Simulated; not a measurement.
## AlN (P6_3mc): Ca_Al, q = 0

How does the lattice of AlN (P6_3mc) respond to Ca_Al at charge 0, and which states lie at the filling edge? The model is a cell of 72 host atoms with 1 Al taken out and 1 Ca put in.

Main program and level: unnamed code; plane-wave PAW DFT, r2SCAN and HSE06; relaxation and single points of a defect supercell.

### 1. The structure

The cell holds 72 atoms: 35 Al, 36 N and 1 Ca. Its edges and angles: a = 9.320 Å, b = 9.320 Å, c = 9.956 Å, α = 90.0°, β = 90.0°, γ = 120.0°. It derives from AlN (space group P6_3mc). Nearest the centre at fractional (0.444, 0.556, 0.500): Ca34 at 0.00 Å, N11 at 1.89 Å, N43 at 1.89 Å, N35 at 1.89 Å, N40 at 1.90 Å, Al9 at 3.07 Å, Al13 at 3.07 Å, Al41 at 3.07 Å.

As a file:

```xyz
72
Lattice="9.3196 0.0000 0.0000 -4.6598 8.0710 0.0000 0.0000 0.0000 9.9565" Properties=species:S:1:pos:R:3 pbc="T T T"
Al    1.5533    0.8968    2.4852
Al    0.0000    1.7936    4.9743
N     1.5533    0.8968    4.3848
N     0.0000    1.7936    1.8957
Al    1.5533    0.8968    7.4634
Al    0.0000    1.7936    9.9525
N     1.5533    0.8968    9.3631
N     0.0000    1.7936    6.8739
Al    0.0000    3.5871    2.4852
Al   -1.5533    4.4839    4.9743
N     0.0000    3.5871    4.3848
N    -1.5533    4.4839    1.8957
Al    0.0000    3.5871    7.4634
Al   -1.5533    4.4839    9.9525
N     0.0000    3.5871    9.3631
N    -1.5533    4.4839    6.8739
Al   -1.5533    6.2774    2.4852
Al   -3.1065    7.1742    4.9743
N    -1.5533    6.2774    4.3848
N    -3.1065    7.1742    1.8957
Al   -1.5533    6.2774    7.4634
Al   -3.1065    7.1742    9.9525
N    -1.5533    6.2774    9.3631
N    -3.1065    7.1742    6.8739
Al    4.6598    0.8968    2.4852
Al    3.1065    1.7936    4.9743
N     4.6598    0.8968    4.3848
N     3.1065    1.7936    1.8957
Al    4.6598    0.8968    7.4634
Al    3.1065    1.7936    9.9525
N     4.6598    0.8968    9.3631
N     3.1065    1.7936    6.8739
Al    3.1065    3.5871    2.4852
Ca    1.5533    4.4839    4.9743
N     3.1065    3.5871    4.3848
N     1.5533    4.4839    1.8957
Al    3.1065    3.5871    7.4634
Al    1.5533    4.4839    9.9525
N     3.1065    3.5871    9.3631
N     1.5533    4.4839    6.8739
Al    1.5533    6.2774    2.4852
Al    0.0000    7.1742    4.9743
N     1.5533    6.2774    4.3848
N     0.0000    7.1742    1.8957
Al    1.5533    6.2774    7.4634
Al    0.0000    7.1742    9.9525
N     1.5533    6.2774    9.3631
N     0.0000    7.1742    6.8739
Al    7.7663    0.8968    2.4852
Al    6.2130    1.7936    4.9743
N     7.7663    0.8968    4.3848
N     6.2130    1.7936    1.8957
Al    7.7663    0.8968    7.4634
Al    6.2130    1.7936    9.9525
N     7.7663    0.8968    9.3631
N     6.2130    1.7936    6.8739
Al    6.2130    3.5871    2.4852
Al    4.6598    4.4839    4.9743
N     6.2130    3.5871    4.3848
N     4.6598    4.4839    1.8957
Al    6.2130    3.5871    7.4634
Al    4.6598    4.4839    9.9525
N     6.2130    3.5871    9.3631
N     4.6598    4.4839    6.8739
Al    4.6598    6.2774    2.4852
Al    3.1065    7.1742    4.9743
N     4.6598    6.2774    4.3848
N     3.1065    7.1742    1.8957
Al    4.6598    6.2774    7.4634
Al    3.1065    7.1742    9.9525
N     4.6598    6.2774    9.3631
N     3.1065    7.1742    6.8739
```

Screening for the image-charge correction: ε∞ = (4.49, 4.49, 4.72), ε0 = (8.15, 8.15, 9.65), computed on the host (DFPT, PBEsol, on the r2SCAN cell), and a cell off the functional's own equilibrium shifts the ionic part.

The cell's shortest repeat is 9.3 Å.

The run is spin-polarised, with the moment locked to 1 μB.

### 2. Geometry, r2SCAN

Each atom starts 0.05 Å or so off its site in a random direction: a symmetric start keeps its symmetry, and would miss off-centre moves and Jahn–Teller distortions. Forces are taken at one point at (¼, ¼, ¼). The electron count is odd, so at least one spin is unpaired; this run locks the moment at 1 μB.

Contents of q0_M1.relax/input.yaml:

```yaml
crystal:
  lattice:
    - [3.10652185, 3.0e-08, 0.0]
    - [-1.55326095, 2.69032682, 0.0]
    - [0.0, 0.0, 4.97823886]
  atoms:
    - { symbol: Al, position: [0.666667, 0.333333, 0.499203] }
    - { symbol: Al, position: [0.333333, 0.666667, 0.999203] }
    - { symbol: "N", position: [0.666667, 0.333333, 0.880797] }
    - { symbol: "N", position: [0.333333, 0.666667, 0.380797] }
  supercell: [3, 3, 2]
  defects: [{ substitution: { at: 33, symbol: Ca } }]
basis:
  ecutwfc: 500
  xc_grid: 2
hamiltonian:
  xc: r2scan
  pseudopotentials: { kind: paw, paw: { folder: soft_1 } }
kpoints:
  mp_grid: { grid: [1, 1, 1], shift: [0.25, 0.25, 0.25] }
magnetization:
  spin_polarized: true
  initial_magnetization: 1
  spin_locking: { lock_magnetization: hard }
scf:
  occupations: { method: fixed }
  max_iter: 100
output:
  forces: true
  charged_corrections:
    epsilon: [4.49, 4.49, 4.72]
    static_epsilon: [8.15, 8.15, 9.65]
    defect_position: [0.444444, 0.555556, 0.499602]
relax:
  f_tol: 0.02
  max_steps: 60
  random_displacement: { amplitude: 0.05, seed: 9861 }
checkpoint:
  write: "../q0_M1.relax.run"
  compress: false
  write_wavefunctions: true
  write_every: 100000
```

Run with:

```console
$ dft run input.yaml --threads 8 --pin off --max-ram 18841MiB --backend cpu --events-out ev --progress --plain --runs-dir out
```

Numbers of over 12 decimals in the logs are rounded to 6 here.

What it wrote:

```text
[... repeated set-up lines and file paths are left out, and long positions are rounded to six places ...]
Warning: This run holds its total moment fixed (magnetization.spin_locking.lock_magnetization: hard) and mixes its density by anderson or broyden (scf.mixing.algorithm, typed or taken by auto). [...]
Engine: dft, aarch64-unknown-linux-gnu
Pseudopotentials: kind: paw
Pseudopotential: Al, paw, valence charge 3, recommended cutoff 500 eV (meta_gga), soft_1/Al.paw
Pseudopotential: N, paw, valence charge 5, recommended cutoff 500 eV (meta_gga), soft_1/N.paw
Pseudopotential: Ca, paw, valence charge 10, recommended cutoff 500 eV (meta_gga), soft_1/Ca.paw
Functional definition: r2SCAN
  parameter k0 = 0.174
  parameter k1 = 0.065
  parameter a1 = 4.9479
  exchange = r2scan_x(k0 = k0, k1 = k1, a1 = a1)
  correlation = r2scan_c
Crystal: 72 atoms, lattice volume = 748.907 Å³
Basis set: ecut = 500 eV, 18913 PW (Γ), exchange–correlation on 144×144×150 points (8 copies of the dense FFT grid, shifted against one another)
Bands: 220, of which v1, the nominal top of the filled ones, is band 148 counted from 1 (147 counted from 0)
Symmetry: 1 space group operations
k-points: 1
Non-local potential: Al, projectors of the file, l = 0: 2, l = 1: 2, l = 2: 1
Non-local potential: N, projectors of the file, l = 0: 2, l = 1: 2, l = 2: 1
Non-local potential: Ca, projectors of the file, l = 0: 3, l = 1: 2, l = 2: 2
PAW form: soft (Blöchl's): semilocal exchange-correlation on the pseudo side does not see the compensation charge
PAW frozen core: Al, regenerated for the run's functional (the file was generated under x = pbe(κ = 0.804, μ = 0.219515), c = pbe(β = 0.066725))
PAW frozen core: N, regenerated for the run's functional (the file was generated under x = pbe(κ = 0.804, μ = 0.219515), c = pbe(β = 0.066725))
PAW frozen core: Ca, regenerated for the run's functional (the file was generated under x = pbe(κ = 0.804, μ = 0.219515), c = pbe(β = 0.066725))
PAW one-centre angular grid: Al, 302 points (default); XC on 160 Gauss nodes
PAW one-centre angular grid: N, 302 points (default); XC on 160 Gauss nodes
PAW one-centre angular grid: Ca, 302 points (default); XC on 160 Gauss nodes
Initial density: superposition of atomic densities (chi_scale 0.1, normalization cell, long waves kept (reshape's long-wave potential 0.31 eV rms))
Starting moments: Σ|m| = 1 μB on 72 of 72 sites
Initial wavefunctions: pseudopotential atomic-orbital guess
Functional: x = r2scan, c = r2scan; τ floored in thin density (d = 2e-4 eV/Å³)
SCF iter   1: F=—  HF=-34741.566321 eV  |F-HF|=—  |Δ(HF+E_count)|=         —  Δρ=6.78e-2 (↑6.78e-2 ↓6.67e-2)  dr2=1.87e2  dr2_τ=4.85e0  dr2_m=4.08e-2  M=1.000 μB ∫|m|=1.010 μB  β_m=1.20  ethr=3.10e-3  ⟨swp⟩=7.5  Hψ=1554  notcnv=0  defer=135
preconditioner: auto → Resta (q_TF=auto, 2.336 Å⁻¹)  ε∞=3.3  [insulator: Δε(μ)=0.066 eV  Ē_g=15.015 eV  n_scr=162 (ndim 8)  ℏωp=23.0 eV  f_vac=0.000  ε∞_Penn≈3.3]
spin=Collinear: Resta preconditioning applied to the charge; magnetization (m = ρ↑ − ρ↓) channel mixes plain (no charge-response kernel on spin).
SCF iter   2: F=—  HF=-34704.160212 eV  |F-HF|=—  |Δ(HF+E_count)|=    3.74e1  Δρ=3.59e-2 (↑3.59e-2 ↓3.57e-2)  dr2=5.66e1  dr2_τ=3.55e-1  dr2_m=2.87e-3  M=1.000 μB ∫|m|=1.149 μB  β_m=1.20  ethr=3.10e-3  ⟨swp⟩=4.0  Hψ=793  notcnv=0  defer=138  κ⁻¹=1.0e0(r=1)
SCF iter   3: F=—  HF=-34696.818289 eV  |F-HF|=—  |Δ(HF+E_count)|=    7.34e0  Δρ=2.03e-2 (↑1.76e-2 ↓2.03e-2)  dr2=6.40e0  dr2_τ=9.72e-2  dr2_m=1.88e-1  M=1.000 μB ∫|m|=1.309 μB  β_m=1.20  ethr=3.10e-3  ⟨swp⟩=4.0  Hψ=780  notcnv=0  defer=136  κ⁻¹=8.7e-2(r=2)
SCF iter   4: F=—  HF=-34697.349231 eV  |F-HF|=—  |Δ(HF+E_count)|=   5.31e-1  Δρ=1.34e-2 (↑1.32e-2 ↓1.34e-2)  dr2=3.06e0  dr2_τ=3.88e-2  dr2_m=4.66e-3  M=1.000 μB ∫|m|=1.189 μB  β_m=1.20  ethr=2.17e-3  ⟨swp⟩=2.0  Hψ=387  notcnv=0  defer=138  κ⁻¹=1.0e-2(r=3)
SCF iter   5: F=—  HF=-34697.577801 eV  |F-HF|=—  |Δ(HF+E_count)|=   2.29e-1  Δρ=7.28e-3 (↑4.97e-3 ↓7.28e-3)  dr2=6.82e-1  dr2_τ=1.83e-2  dr2_m=6.36e-2  M=1.000 μB ∫|m|=1.197 μB  β_m=1.20  ethr=1.04e-3  ⟨swp⟩=3.5  Hψ=610  notcnv=0  defer=140  κ⁻¹=3.8e-3(r=4)
SCF iter   6: F=—  HF=-34697.660812 eV  |F-HF|=—  |Δ(HF+E_count)|=   8.30e-2  Δρ=6.69e-3 (↑3.21e-3 ↓6.69e-3)  dr2=6.70e-1  dr2_τ=8.18e-3  dr2_m=4.76e-2  M=1.000 μB ∫|m|=1.192 μB  β_m=1.20  ethr=2.31e-4  ⟨swp⟩=2.0  Hψ=678  notcnv=0  defer=141  κ⁻¹=7.8e-4(r=5)
SCF iter   7: F=—  HF=-34697.628756 eV  |F-HF|=—  |Δ(HF+E_count)|=   3.21e-2  Δρ=3.10e-3 (↑2.78e-3 ↓3.10e-3)  dr2=1.92e-1  dr2_τ=2.27e-3  dr2_m=2.45e-3  M=1.000 μB ∫|m|=1.168 μB  β_m=1.20  ethr=2.27e-4  ⟨swp⟩=2.0  Hψ=641  notcnv=0  defer=140  κ⁻¹=7.7e-4(r=6)
SCF iter   8: F=—  HF=-34697.657936 eV  |F-HF|=—  |Δ(HF+E_count)|=   2.92e-2  Δρ=4.32e-3 (↑1.06e-3 ↓4.32e-3)  dr2=2.09e-1  dr2_τ=4.60e-3  dr2_m=3.34e-2  M=1.000 μB ∫|m|=1.166 μB  β_m=1.20  ethr=6.50e-5  ⟨swp⟩=3.5  Hψ=569  notcnv=0  defer=141  κ⁻¹=1.2e-4(r=7)
SCF iter   9: F=—  HF=-34697.653895 eV  |F-HF|=—  |Δ(HF+E_count)|=   4.04e-3  Δρ=1.11e-3 (↑5.47e-4 ↓1.11e-3)  dr2=1.60e-2  dr2_τ=3.39e-4  dr2_m=1.89e-3  M=1.000 μB ∫|m|=1.151 μB  β_m=1.20  ethr=6.50e-5  ⟨swp⟩=3.0  Hψ=605  notcnv=0  defer=141  κ⁻¹=5.6e-5(r=8)
SCF iter  10: F=—  HF=-34697.654899 eV  |F-HF|=—  |Δ(HF+E_count)|=   1.00e-3  Δρ=4.82e-4 (↑3.49e-4 ↓4.82e-4)  dr2=3.29e-3  dr2_τ=5.57e-5  dr2_m=1.84e-4  M=1.000 μB ∫|m|=1.151 μB  β_m=1.20  ethr=5.43e-6  ⟨swp⟩=3.0  Hψ=605  notcnv=0  defer=141  κ⁻¹=1.7e-5(r=8)
SCF iter  11: F=—  HF=-34697.654580 eV  |F-HF|=—  |Δ(HF+E_count)|=   3.19e-4  Δρ=2.88e-4 (↑2.09e-4 ↓2.88e-4)  dr2=9.42e-4  dr2_τ=2.80e-5  dr2_m=1.16e-4  M=1.000 μB ∫|m|=1.152 μB  β_m=1.20  ethr=1.12e-6  ⟨swp⟩=2.0  Hψ=701  notcnv=0  defer=141  κ⁻¹=1.5e-4(r=8)
SCF iter  12: F=—  HF=-34697.654815 eV  |F-HF|=—  |Δ(HF+E_count)|=   2.34e-4  Δρ=2.60e-4 (↑1.24e-4 ↓2.60e-4)  dr2=8.77e-4  dr2_τ=1.46e-5  dr2_m=8.94e-5  M=1.000 μB ∫|m|=1.152 μB  β_m=1.20  ethr=3.19e-7  ⟨swp⟩=2.0  Hψ=562  notcnv=0  defer=141  κ⁻¹=3.7e-5(r=8)
SCF iter  13: F=—  HF=-34697.654807 eV  |F-HF|=—  |Δ(HF+E_count)|=   7.37e-6  Δρ=1.43e-4 (↑1.04e-4 ↓1.43e-4)  dr2=3.12e-4  dr2_τ=5.00e-6  dr2_m=1.76e-5  M=1.000 μB ∫|m|=1.152 μB  β_m=1.20  ethr=2.97e-7  ⟨swp⟩=1.5  Hψ=416  notcnv=0  defer=141  κ⁻¹=9.2e-5(r=8)
SCF iter  14: F=—  HF=-34697.654870 eV  |F-HF|=—  |Δ(HF+E_count)|=   6.30e-5  Δρ=1.51e-4 (↑4.12e-5 ↓1.51e-4)  dr2=2.81e-4  dr2_τ=5.42e-6  dr2_m=3.92e-5  M=1.000 μB ∫|m|=1.151 μB  β_m=1.20  ethr=1.06e-7  ⟨swp⟩=2.0  Hψ=599  notcnv=0  defer=141  κ⁻¹=1.1e-5(r=8)
[...]
SCF iter   2: F=—  HF=-34702.976242 eV  |F-HF|=—  |Δ(HF+E_count)|=   3.65e-5  Δρ=1.10e-4 (↑7.76e-5 ↓1.10e-4)  dr2=3.67e-4  dr2_τ=1.89e-6  dr2_m=4.77e-6  M=1.000 μB ∫|m|=1.147 μB  β_m=1.20  ethr=2.93e-7  ⟨swp⟩=2.0  Hψ=679  notcnv=0  defer=128  κ⁻¹=1.0e0(r=1)
SCF iter   3: F=—  HF=-34702.976216 eV  |F-HF|=—  |Δ(HF+E_count)|=   2.65e-5  Δρ=6.52e-5 (↑5.41e-5 ↓6.52e-5)  dr2=5.52e-5  dr2_τ=2.81e-6  dr2_m=9.67e-6  M=1.000 μB ∫|m|=1.147 μB  β_m=1.20  ethr=1.24e-7  ⟨swp⟩=2.0  Hψ=605  notcnv=0  defer=128  κ⁻¹=2.2e-1(r=2)
SCF iter   4: F=—  HF=-34702.975688 eV  |F-HF|=—  |Δ(HF+E_count)|=   5.28e-4  Δρ=3.55e-5 (↑2.78e-5 ↓3.55e-5)  dr2=2.29e-5  dr2_τ=3.33e-7  dr2_m=1.22e-6  M=1.000 μB ∫|m|=1.147 μB  β_m=1.20  ethr=1.87e-8  ⟨swp⟩=2.0  Hψ=605  notcnv=0  defer=128  κ⁻¹=2.6e-2(r=3)
SCF iter   5: F=—  HF=-34702.975688 eV  |F-HF|=—  |Δ(HF+E_count)|=   6.49e-7  Δρ=2.14e-5 (↑1.88e-5 ↓2.14e-5)  dr2=1.11e-5  dr2_τ=7.49e-8  dr2_m=1.20e-7  M=1.000 μB ∫|m|=1.147 μB  β_m=1.20  ethr=7.76e-9  ⟨swp⟩=2.0  Hψ=551  notcnv=0  defer=128  κ⁻¹=3.5e-3(r=4)
SCF iter   6: F=—  HF=-34702.975688 eV  |F-HF|=—  |Δ(HF+E_count)|=   3.16e-7  Δρ=1.57e-5 (↑7.61e-6 ↓1.57e-5)  dr2=3.40e-6  dr2_τ=7.07e-8  dr2_m=3.99e-7  M=1.000 μB ∫|m|=1.147 μB  β_m=1.20  ethr=3.76e-9  ⟨swp⟩=2.0  Hψ=570  notcnv=0  defer=128  κ⁻¹=5.4e-4(r=5)
SCF iter   7: F=—  HF=-34702.975688 eV  |F-HF|=—  |Δ(HF+E_count)|=   1.16e-7  Δρ=1.09e-5 (↑5.05e-6 ↓1.09e-5)  dr2=1.79e-6  dr2_τ=3.11e-8  dr2_m=1.83e-7  M=1.000 μB ∫|m|=1.147 μB  β_m=1.20  ethr=1.15e-9  ⟨swp⟩=2.0  Hψ=532  notcnv=0  defer=128  κ⁻¹=4.1e-4(r=6)
SCF iter   8: F=—  HF=-34702.975688 eV  |F-HF|=—  |Δ(HF+E_count)|=   3.09e-8  Δρ=2.79e-6 (↑2.12e-6 ↓2.79e-6)  dr2=1.39e-7  dr2_τ=1.92e-9  dr2_m=7.51e-9  M=1.000 μB ∫|m|=1.147 μB  β_m=1.20  ethr=6.08e-10  ⟨swp⟩=2.0  Hψ=605  notcnv=0  defer=128  κ⁻¹=6.5e-5(r=7)
SCF iter   9: F=—  HF=-34702.975688 eV  |F-HF|=—  |Δ(HF+E_count)|=   1.94e-8  Δρ=1.70e-6 (↑1.31e-6 ↓1.70e-6)  dr2=5.09e-8  dr2_τ=5.77e-10  dr2_m=1.97e-9  M=1.000 μB ∫|m|=1.147 μB  β_m=1.20  ethr=3.39e-11  ⟨swp⟩=3.0  Hψ=1036  notcnv=0  κ⁻¹=3.0e-5(r=8)
SCF iter  10: F=-34702.975688 eV  HF=-34702.975688 eV  |F-HF|=8.66e-10  |Δ(HF+E_count)|=   9.76e-9  Δρ=5.50e-7 (↑4.63e-7 ↓5.50e-7)  dr2=5.09e-9  dr2_τ=8.12e-11  dr2_m=1.80e-10  M=1.000 μB ∫|m|=1.147 μB  ethr=1.73e-11  ⟨swp⟩=3.0  Hψ=933  notcnv=0
SCF 12 converged in 10 iterations: F = -34702.975688 eV  dr2 = 5.09e-9
relax step  12: F+E_penalty+E_count = -34702.97568835 eV  Δ(F+E_penalty+E_count) = -2.263e-4 eV  max|allowed force component| = 8.139e-3 eV/Å  Δτ_max = 0.0022 Å  (10 SCF iters, accepted)
NSCF: frozen V_eff on 1 k-points
the band table was solved once a step of the walk had ended and its energy, with any forces and stress, was formed, with the checks that follow a solve (2332 applications of the Hamiltonian). They found nothing against the state; [...]
iter 1 solved again at ethr=1.74e-12 eV; its pass at ethr=3.10e-3 eV (dr2=5.13e-9 eV) is discarded
SCF iter   1: F=—  HF=-34702.975688 eV  |F-HF|=—  |Δ(HF+E_count)|=         —  Δρ=5.50e-7 (↑4.62e-7 ↓5.50e-7)  dr2=5.07e-9  dr2_τ=8.11e-11  dr2_m=1.81e-10  M=1.000 μB ∫|m|=1.147 μB  β_m=1.20  ethr=1.74e-12  ⟨swp⟩=2.5  Hψ=1515  notcnv=0
SCF iter   2: F=-34702.975688 eV  HF=-34702.975688 eV  |F-HF|=8.37e-10  |Δ(HF+E_count)|=  7.86e-10  Δρ=3.66e-7 (↑3.41e-7 ↓3.66e-7)  dr2=2.62e-9  dr2_τ=2.55e-11  dr2_m=1.65e-11  M=1.000 μB ∫|m|=1.147 μB  ethr=1.72e-12  ⟨swp⟩=2.0  Hψ=742  notcnv=0
SCF 13 converged in 2 iterations: F = -34702.975688 eV  dr2 = 2.62e-9
NSCF: frozen V_eff on 1 k-points
the band table was solved once a step of the walk had ended and its energy, with any forces and stress, was formed, with the checks that follow a solve (1551 applications of the Hamiltonian). They found nothing against the state; [...]
SCF converged after 2 iterations
Stability not checked: this state was not tested for a lower state beside it, because the mixer in use, unlike msr1, does not test its closes by its own steps (another_mixer; see scf.mixing.algorithm and scf.lower_state_search)
Magnetization: 1.0000 μB (148.0000 up, 147.0000 down)
Absolute magnetization: 1.1511 μB (∫|ρ↑−ρ↓|, with the PAW one-centre terms)
Spin contamination: 0.0058 ħ² per cell (⟨S²⟩ above its minimum at these occupations)
Per-site moments (μB) at R_I (Å): [(-5.7480610429128034e-5, 0.773762), (-0.000125276, 0.756706), (0.00414979, 0.775322), [... 69 left out ...]
Free energy (F): -34702.975688 eV
Harris-Foulkes:  -34702.975688 eV  (|F-HF|=8.37e-10)
Internal energy: -34702.975688 eV  (E = F + TS)
E sigma→0 (E₀):  -34702.975688 eV
Fermi energy:    7.363583 (↑ 7.218947, ↓ 7.363583) eV
--- Per-component energies (eV) ---
  E_band       = 317.412866
  E_kinetic    = 5927.175009
  E_local      = -8311.942978  (includes V_loc(G=0)·N_el)
  E_nonlocal   = 1656.313222
  E_hartree    = 3082.026890
  E_xc         = -3563.601071
  E_vxc        = -4399.007083  (∫ρ·V_xc dr)
  E_paw        = -22178.120160  (= ΣΔE_a)
  E_vpaw       = -955.151015  (= ΣTr[D̂ρ^β])
  E_aug_tail   = 0.000318  (compensation charges beyond the density's cutoff)
  E_vtau       = 235.971651  (kinetic-family band-sum trace: ∫τ·v_τ [+ j·A + Jᵃ·Aᵃ] dr)
  E_ewald      = -11311.438137
  E_core_change = -3.388782  (= ΣΔE_core)
  E_smearing   = -0.000000  (= −TS)
  E_closure    = 0.000000  (closes the sum)
  Σ components = -34702.975688   (vs F -34702.975688, Δ=0.00e0)
--- Forces (eV/Å), atoms counted from 1 ---
  atom   1  Al    -0.00005398    -0.00267928    -0.00211009
  atom   2  Al    -0.00397357    -0.00477836     0.00024072
  [... 6 atoms left out ...]
  atom   9  Al    -0.00180000    -0.00053858    -0.00176961
  [... 1 atom left out ...]
  atom  11  N      0.00095021     0.00239787     0.00037626
  [... 1 atom left out ...]
  atom  13  Al    -0.00004051     0.00153119     0.00126695
  [... 20 atoms left out ...]
  atom  34  Ca    -0.00001897     0.00645010     0.00103360
  atom  35  N     -0.00290421    -0.00198494    -0.00115301
  [... 1 atom left out ...]
  atom  37  Al    -0.00060101     0.00026426     0.00294756
  [... 2 atoms left out ...]
  atom  40  N      0.00073165     0.00029361     0.00101596
  atom  41  Al     0.00063390     0.00121461     0.00400267
  [... 1 atom left out ...]
  atom  43  N     -0.00285096     0.00237921     0.00111198
  [... 1 atom left out ...]
  atom  45  Al     0.00066156     0.00040675    -0.00361539
  [... 27 atoms left out ...]
  max |Σ_I F_I| component: 6.03e-3 eV/Å
--- Band table (eV) ---
  k-point 0 ↑: bands = ["-31.6939", "-12.4025", "-12.2461", "-12.1273", [... 212 left out ...] "17.9612", "17.9889", "18.0572", "18.1931"]
  k-point 0 ↓: bands = ["-31.6394", "-12.2618", "-12.1890", "-12.0975", [... 212 left out ...] "17.9743", "17.9990", "18.0870", "18.2114"]
--- Relaxed structure (12 steps of the walk, 10 accepted, 0 SCFs on fresh bases) ---
  F+E_penalty+E_count = -34702.97568835 eV   max|allowed force component| = 8.139e-3 eV/Å
  atoms:
    - { symbol: Al, position: [0.221909, 0.111775, 0.249487] }
    - { symbol: Al, position: [0.106202, 0.221169, 0.500502] }
    [... 6 atoms left out ...]
    - { symbol: Al, position: [0.215783, 0.442075, 0.246158] }
    [... 1 atom left out ...]
    - { symbol: N, position: [0.189931, 0.430358, 0.431151] }
    [... 1 atom left out ...]
    - { symbol: Al, position: [0.222292, 0.445446, 0.755130] }
    [... 20 atoms left out ...]
    - { symbol: Ca, position: [0.448991, 0.551041, 0.489994] }
    - { symbol: N, position: [0.578847, 0.421854, 0.427557] }
    [... 1 atom left out ...]
    - { symbol: Al, position: [0.555602, 0.445023, 0.757114] }
    [... 2 atoms left out ...]
    - { symbol: N, position: [0.444942, 0.555650, 0.714037] }
    - { symbol: Al, position: [0.558416, 0.784695, 0.246289] }
    [... 1 atom left out ...]
    - { symbol: N, position: [0.570040, 0.810150, 0.431280] }
    [... 1 atom left out ...]
    - { symbol: Al, position: [0.555159, 0.778297, 0.755108] }
    [... 27 atoms left out ...]
```

Run time: 4.4 min. Hardware: 8 threads of Arm Neoverse V1, shared host; peak memory 2.8 GiB; 34 min of CPU time.

(Part 1 of 3 ends here.)

[Logs are printed without paths, hosts, clocks, repeated set-up lines and the standing remarks that a program may print on its own settings, such as how far it seeks lower states.]

[Hosts, paths, dates, database ids (printed as entryN), source tags and the programs' standing remarks are cut or masked in the printed files.]

[A defect's name tells the site on which it was built; relaxed atoms can leave that site.]

[For some hosts the program warned that the k-mesh of the response run may be too coarse for force constants and the static dielectric constant; such warnings are not shown here.]
